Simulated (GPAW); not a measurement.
Consider SiS2 (I-42d).

```cif
data_structure
_symmetry_space_group_name_H-M 'P 1'
_symmetry_Int_Tables_number 1
_cell_length_a 5.8042
_cell_length_b 5.8042
_cell_length_c 5.8042
_cell_angle_alpha 124.333
_cell_angle_beta 124.333
_cell_angle_gamma 82.645
_cell_volume 128.05
loop_
_atom_site_label
_atom_site_type_symbol
_atom_site_fract_x
_atom_site_fract_y
_atom_site_fract_z
_atom_site_occupancy
S1 S 0.10220 0.62500 0.97720 1
S2 S 0.87500 0.89780 0.52280 1
S3 S 0.64780 0.12500 0.02280 1
S4 S 0.37500 0.35220 0.47720 1
Si5 Si 0.75000 0.25000 0.50000 1
Si6 Si 0.00000 0.00000 0.00000 1
```

Absorber: atom 5, with 4 S at 2.13 Å (distorted tetrahedral, site symmetry -4). Method: GPAW, LDA, full core hole (charged cell), 6-atom cell with 5.4 Å between holes, 5×5×5 k points, dipole transitions, Gaussian full width 0.9 eV up to 4 eV, rising linearly to 3.5 eV at 25 eV.

**Question.** Predict the near-edge structure at the Si K edge.

Main maxima up to 24 eV above the zero (height): 1.7 eV (4.09) and 12.4 eV (0.82). A K edge sees empty p states on the absorber. The total-energy difference plus the lowest empty eigenvalue puts the zero at 1845.88 eV. One term is added: -14.86 eV, since the hole is spin-paired here and a spin-polarised one costs that much less in the free atom (computed apart). The photon energy is then 1831.02 eV. The tabulated edge of the element is 1839 eV. The functional and the charged cell's background leave an error in such absolute values: in the free atom LDA prices this hole 7.8 eV below PBE (computed apart), and PBE is itself good to a few eV.

The Si K spectrum (energy from the lowest empty level; intensity scaled to a mean of 1 over the first 20 eV; polarised curves are means over the symmetry-equivalent atoms):

```tsv
E (eV)	isotropic	ε ⊥ c	ε ∥ c
-2.0	0.00	0.00	0.00
-1.5	0.00	0.00	0.00
-1.0	0.00	0.00	0.00
-0.5	0.02	0.02	0.02
0.0	0.19	0.14	0.28
0.5	0.82	0.64	1.17
1.0	2.24	2.06	2.58
1.5	3.89	3.63	4.39
2.0	3.61	3.46	3.90
2.5	1.84	1.83	1.87
3.0	1.28	1.28	1.28
3.5	1.25	1.02	1.72
4.0	1.09	1.12	1.01
4.5	1.07	1.40	0.40
5.0	0.89	1.18	0.32
5.5	0.59	0.73	0.31
6.0	0.50	0.60	0.32
6.5	0.53	0.63	0.34
7.0	0.59	0.69	0.39
7.5	0.66	0.76	0.48
8.0	0.74	0.83	0.57
8.5	0.78	0.83	0.67
9.0	0.80	0.80	0.80
9.5	0.81	0.79	0.86
10.0	0.82	0.81	0.83
10.5	0.82	0.82	0.82
11.0	0.82	0.80	0.87
11.5	0.82	0.77	0.93
12.0	0.82	0.74	0.99
12.5	0.82	0.72	1.04
13.0	0.81	0.71	1.03
13.5	0.79	0.70	0.96
14.0	0.76	0.71	0.85
14.5	0.74	0.74	0.74
15.0	0.73	0.77	0.65
15.5	0.73	0.80	0.60
16.0	0.74	0.82	0.59
16.5	0.75	0.82	0.61
17.0	0.75	0.80	0.64
17.5	0.73	0.76	0.68
18.0	0.72	0.73	0.72
18.5	0.73	0.71	0.76
19.0	0.74	0.71	0.79
19.5	0.75	0.73	0.80
20.0	0.76	0.74	0.80
20.5	0.76	0.76	0.78
21.0	0.76	0.76	0.75
21.5	0.75	0.76	0.71
22.0	0.73	0.76	0.68
22.5	0.71	0.75	0.63
23.0	0.69	0.73	0.59
23.5	0.66	0.72	0.55
24.0	0.65	0.71	0.53
24.5	0.64	0.70	0.51
25.0	0.63	0.69	0.51
25.5	0.62	0.68	0.51
26.0	0.62	0.67	0.52
26.5	0.60	0.64	0.52
27.0	0.59	0.62	0.53
27.5	0.57	0.59	0.54
28.0	0.56	0.56	0.55
28.5	0.55	0.54	0.57
29.0	0.54	0.52	0.59
29.5	0.54	0.51	0.61
30.0	0.55	0.51	0.64
30.5	0.56	0.51	0.67
```

The holes are only 5.4 Å apart, so the shape is probably not converged with cell size; no larger cell was run here. The mesh is coarse (0.29 Å⁻¹ between points), so small maxima may be mesh ripples. Lifetime broadening is put in by hand, and intensities beyond about 20 eV depend on it and on the partial waves; weight that the partial waves miss at high energy is lost. The structure is a published determination, not relaxed.

Run times and hardware (GPAW, LDA, SiS2, 6 atoms, cutoff 430 eV), all on 2 MPI ranks of Arm Neoverse V1, shared host:

| run | k-mesh | spectrum's k-mesh | empty bands | core hole | wall time |
| --- | --- | --- | --- | --- | --- |
| SCF | 7×7×7 | – | – | – | 33 s |
| core-level spectrum | 4×4×4 | 5×5×5 | 79 | FCH | 73 s |

[Banner, clock and machine lines of the logs are left out without a mark of their own.]

[Logs are printed without paths, hosts, clocks, repeated set-up lines and the standing remarks that a program may print on its own settings, such as how far it seeks lower states.]

[Hosts, paths, dates, database ids (printed as entryN), source tags and the programs' standing remarks are cut or masked in the printed files.]

[Lists of maxima count a maximum above −3 eV only where it reaches 4 % of the highest in the window and stands out from its surroundings by 2 % of it (1.5 % where it reaches 55 %); shoulders and weaker maxima are passed over, and of the rest the first, up to two pre-edge ones and the few strongest are named.]
